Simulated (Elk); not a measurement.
# Cost against accuracy in the optics of CdS (Greenockite)

How far do the settings move the optical read-outs of CdS (Greenockite)? The cell comes from an older database entry, whose edges can differ from later determinations, mostly by under a per cent.

Program: Elk 11.2.3 (patched build). Level of theory: DFT, PBE, all-electron APW+lo, Dirac cores, scalar-relativistic bands, independent-particle optical response without local fields. Results are calculated unless marked as measured.

The database entry behind the starting cell differs from later determinations by our own check (about 0.35 % long), so it need not match the best structure at ambient conditions.

### 1. Starting point

Symmetry: P6_3mc, No. 186, hexagonal system. Conventional cell: a = 4.150 Å, b = 4.150 Å, c = 6.737 Å, α = 90.00°, β = 90.00°, γ = 120.00°. Nearest to Cd lie 4 S at 2.53 to 2.54 Å. Nearest to S lie 4 Cd at 2.53 to 2.54 Å. Farther neighbours and most contacts between anions are not listed.

### 2. Ground state

The self-consistent density comes first; it also tells whether there is a gap, which decides the occupations and the need for a Drude term.

This step: DFT, PBE, all-electron APW+lo, Dirac cores, scalar-relativistic bands, ground state (Elk 11.2.3 (patched build)).

Input file elk.in:

```
tasks
  0
  120

xctype
  20

nempty
  14

lorbcnd
  .true.

rgkmax
  7.0

swidth
  0.0018375

maxscl
  100

epsengy
  1e-05

sppath
  './'

avec
  7.842363417191 0.000000000000 0.000000000000
  -3.921181708595 6.791685944997 0.000000000000
  0.000000000000 0.000000000000 12.731084901604

atoms
  2
  'Cd.in'
  2
  0.666666666667 0.333333333333 0.500000000000   0.000 0.000 0.000
  0.333333333333 0.666666666667 0.000000000000   0.000 0.000 0.000
  'S.in'
  2
  0.666666666667 0.333333333333 0.875000000000   0.000 0.000 0.000
  0.333333333333 0.666666666667 0.375000000000   0.000 0.000 0.000

ngridk
  9 9 5
```

The run is started by

```sh
> OMP_NUM_THREADS=4 elk
```

Numbers of over 12 decimals in the logs are rounded to 6 here.

Output:

```text
┌─────────────────────────┐
│ Elk code version 11.2.3 │
└─────────────────────────┘

All units are atomic (Hartree, Bohr, etc.)

┌─────────────────────────────────────────────────┐
│ Ground-state run starting from atomic densities │
└─────────────────────────────────────────────────┘

Lattice vectors :
   7.842363417       0.000000000       0.000000000
  -3.921181709       6.791685945       0.000000000
   0.000000000       0.000000000       12.73108490

Reciprocal lattice vectors :
  0.8011851750      0.4625644765      -0.000000000
[...]
muffin-tins (core leakage)
  species : 1 (Cd)
[...]
species : 2 (S)
   atom 1                    :    14.43194677     (  0.8824289823E-04)
   atom 2                    :    14.43194677     (  0.8824289823E-04)
 total in muffin-tins        :    122.0088678
 total calculated charge     :    127.9986246
 total charge                :    128.0000000
 error                       :   0.1375388919E-02

┌──────────────────────────────┐
│ Self-consistent loop stopped │
└──────────────────────────────┘

Warning : core states of species 1 leak from the muffin-tin :   0.3043017795E-03

Wrote STATE.OUT
[key lines of the parts left out:]
total energy                :     -11990.521506998
```

Elapsed: 58 s, on 4 threads of Arm Neoverse V2, shared host; peak memory 0.24 GiB.

This step gave:

```
total energy           : -11991 Ha
Fermi energy           : 3.200 eV
DOS at the Fermi level : 3.25e-6 states/eV/cell
gap on the k-mesh      : 1.187 eV
direct gap on the mesh : 1.187 eV
```

There is a gap, 1.19 eV on this mesh (points off the mesh can give less), so no carriers' term is needed.

### 3. Independent particles

The spectrum is a sum over vertical transitions between filled and empty bands at the fixed density, so many empty bands are needed.

This step: DFT, PBE, all-electron APW+lo, Dirac cores, scalar-relativistic bands, independent-particle optical response without local fields (Elk 11.2.3 (patched build)).

Edit elk.in of step 2 so:

```diff
@@ -1,4 +1,7 @@
 tasks
-  0
-  120
+  121
+
+optcomp
+  1 1
+  3 3
 
@@ -17,9 +20,7 @@
 swidth
-  0.0018375
+  0.0036749
 
-maxscl
-  100
-
-epsengy
-  1e-05
+wplot
+  400 100 0
+  0.0 0.80849
```

The run is started by

```sh
> OMP_NUM_THREADS=4 elk
```

Output:

```text
┌─────────────────────────────────┐
│ Elk code version 11.2.3 started │
└─────────────────────────────────┘

Info(readinput): the functional depends on the density's gradient
 muffin-tin radial points multiplied by    2.00000
 (not where nrmtscf is given)

┌────────────────────┐
│ Current task : 121 │
└────────────────────┘
Info(checkmt): changed muffin-tin radius of species 1 (Cd) from   2.6000 to   2.5589
Info(checkmt): changed muffin-tin radius of species 2 (S) from   2.2000 to   2.1652

Info(findsymcrys): atomic basis shift (lattice) :
  0.3333333333      0.6666666667      0.5000000000
See GEOMETRY.OUT for new atomic positions

Info(dielectric):
 dielectric tensor written to EPSILON_ij.OUT
 optical conductivity written to SIGMA_ij.OUT
 for components
  i = 1, j = 1
  i = 3, j = 3

┌──────────────────┐
│ Elk code stopped │
└──────────────────┘
```

Wall time 4 s (4 threads); peak memory 0.05 GiB.

Read-outs, printed or worked out from the files:

| Property | Result |
| --- | --- |
| electronic dielectric constant ε∞, mean over x, y and z (by symmetry where fewer were run) | 6.353 |

The Im ε has structure finer than the step of the table below, so its rows give means over 0.5 eV, whole bins alone (the curve runs from 0 to 21.9 eV). Peaks (eV: height): E ∥ x 1.93: 2.98, 3.41: 4.15, 4.13: 7.48, 5.17: 7.31, 5.61: 7.40, 6.49: 8.26, 7.81: 7.49; E ∥ z 1.21: 2.01, 1.98: 3.83, 3.25: 3.70, 4.07: 7.24, 4.68: 10.8, 6.77: 9.26, 7.87: 8.30.

Sum at mesh points, not converged in k; values under the direct gap are tails of Lorentzian lines. Table of Im ε by photon energy; means over each step:

```
photon energy (eV)   E ∥ x   E ∥ z
               0.5  0.0680  0.0651
               1.0   0.776   0.689
               1.5   0.618   0.737
               2.0    1.60    1.95
               2.5    1.76    1.43
               3.0    1.98    2.33
               3.5    3.11    2.49
               4.0    5.28    4.55
               4.5    5.33    7.89
               5.0    6.63    7.20
               5.5    5.67    4.81
               6.0    5.72    5.34
               6.5    8.00    7.51
               7.0    6.76    7.37
               7.5    6.57    5.62
               8.0    6.09    6.75
               8.5    3.56    3.43
               9.0    2.75    2.74
               9.5    2.17    2.18
              10.0    2.02    2.10
              10.5    1.54    1.72
              11.0    1.72    1.58
              11.5    1.39    1.40
              12.0   0.977   0.868
              12.5   0.971   0.930
              13.0   0.960   0.981
              13.5   0.779   0.776
              14.0   0.958   0.999
              14.5   0.902   0.991
              15.0   0.750   0.743
              15.5   0.620   0.636
              16.0   0.590   0.579
              16.5   0.527   0.484
              17.0   0.477   0.445
              17.5   0.486   0.445
              18.0   0.437   0.362
              18.5   0.338   0.313
              19.0   0.430   0.414
              19.5   0.509   0.532
              20.0   0.446   0.485
              20.5   0.409   0.427
              21.0   0.378   0.409
              21.5   0.370   0.367
```

### 4. RPA with local fields

The induced potential is part of this response.

This step: DFT, PBE, all-electron APW+lo, Dirac cores, scalar-relativistic bands, RPA, optical limit (Elk 11.2.3 (patched build)).

Edit elk.in of step 3 so:

```diff
@@ -1,3 +1,9 @@
 tasks
-  121
+  320
+
+fxctype
+  1
+
+gmaxrf
+  2.2
```

The run is started by

```sh
> OMP_NUM_THREADS=4 elk
```

Output:

```text
┌─────────────────────────────────┐
│ Elk code version 11.2.3 started │
└─────────────────────────────────┘

Info(readinput): the functional depends on the density's gradient
 muffin-tin radial points multiplied by    2.00000
 (not where nrmtscf is given)

┌────────────────────┐
│ Current task : 320 │
└────────────────────┘
Info(checkmt): changed muffin-tin radius of species 1 (Cd) from   2.6000 to   2.5589
Info(checkmt): changed muffin-tin radius of species 2 (S) from   2.2000 to   2.1652

Info(findsymcrys): atomic basis shift (lattice) :
  0.3333333333      0.6666666667      0.5000000000
See GEOMETRY.OUT for new atomic positions
```

Elapsed: 18 min, on 4 threads; peak memory 0.2 GiB.

The run was cut off at its time limit.

### 5. ALDA kernel

ALDA on top of RPA lets exchange and correlation respond too.

This step: DFT, PBE, all-electron APW+lo, Dirac cores, scalar-relativistic bands, linear-response TDDFT with the ALDA kernel, optical limit (Elk 11.2.3 (patched build)).

Edit elk.in of step 4 so:

```diff
@@ -4,3 +4,3 @@
 fxctype
-  1
+  3
```

The run is started by

```sh
> OMP_NUM_THREADS=4 elk
```

Output:

```text
┌─────────────────────────────────┐
│ Elk code version 11.2.3 started │
└─────────────────────────────────┘

Info(readinput): the functional depends on the density's gradient
 muffin-tin radial points multiplied by    2.00000
 (not where nrmtscf is given)

Info(elk): several copies of Elk may be running in this path
(this could be intentional, or result from a previous crash,
 or arise from an incorrect MPI compilation)

┌────────────────────┐
│ Current task : 320 │
└────────────────────┘
Info(checkmt): changed muffin-tin radius of species 1 (Cd) from   2.6000 to   2.5589
Info(checkmt): changed muffin-tin radius of species 2 (S) from   2.2000 to   2.1652

Info(findsymcrys): atomic basis shift (lattice) :
  0.3333333333      0.6666666667      0.5000000000
See GEOMETRY.OUT for new atomic positions
```

It took 18 min on 4 threads; peak memory 0.2 GiB.

The run was cut off at its time limit.

### 6. Loss at finite momentum

At finite momentum transfer the loss function −Im 1/ε shows plasmons and single-particle transitions.

This step: DFT, PBE, all-electron APW+lo, Dirac cores, scalar-relativistic bands, RPA, finite momentum transfer (Elk 11.2.3 (patched build)).

Edit elk.in of step 5 so:

```diff
@@ -4,3 +4,3 @@
 fxctype
-  3
+  1
 
@@ -9,5 +9,4 @@
 
-optcomp
-  1 1
-  3 3
+vecql
+  0.222222222222 0.000000000000 0.000000000000
 
@@ -30,3 +29,3 @@
   400 100 0
-  0.0 0.80849
+  0.0 1.10248
```

The run is started by

```sh
> OMP_NUM_THREADS=4 elk
```

Output:

```text
┌─────────────────────────────────┐
│ Elk code version 11.2.3 started │
└─────────────────────────────────┘

Info(readinput): the functional depends on the density's gradient
 muffin-tin radial points multiplied by    2.00000
 (not where nrmtscf is given)

┌────────────────────┐
│ Current task : 320 │
└────────────────────┘
Info(checkmt): changed muffin-tin radius of species 1 (Cd) from   2.6000 to   2.5589
Info(checkmt): changed muffin-tin radius of species 2 (S) from   2.2000 to   2.1652

Info(findsymcrys): atomic basis shift (lattice) :
  0.3333333333      0.6666666667      0.5000000000
See GEOMETRY.OUT for new atomic positions
```

The job ended after 18 min (4 threads; peak memory 0.2 GiB).

The run was cut off at its time limit.

### 7. Summary of results

| Item | Value |
| --- | --- |
| electronic dielectric constant ε∞, mean over x, y and z (by symmetry where fewer were run) (independent particles) | 6.35 |

In words: On the mesh the gap is 1.19 eV and the least direct gap 1.19 eV. Excitons and phonon-assisted transitions are missing, and so are local fields; PBE gaps are as a rule too small, which pulls the onset down and ε∞ up. In the base run the sum runs over mesh points 0.19 Å⁻¹ apart with no interpolation, so peaks are partly noise of the mesh; over so small a direct gap single mesh points weigh heavily, so ε∞, n and their changes from run to run can be far off. Besides steps told in other documents, this task had 3 steps that ran out of time; those not told in a step above aren't shown.

[Machine, clock and banner lines and Python warnings are left out of the logs.]

[Logs are printed without paths, hosts, clocks, repeated set-up lines and the standing remarks that a program may print on its own settings, such as how far it seeks lower states.]

[Hosts, paths, dates, database ids (printed as entryN), source tags and the programs' standing remarks are cut or masked in the printed files.]
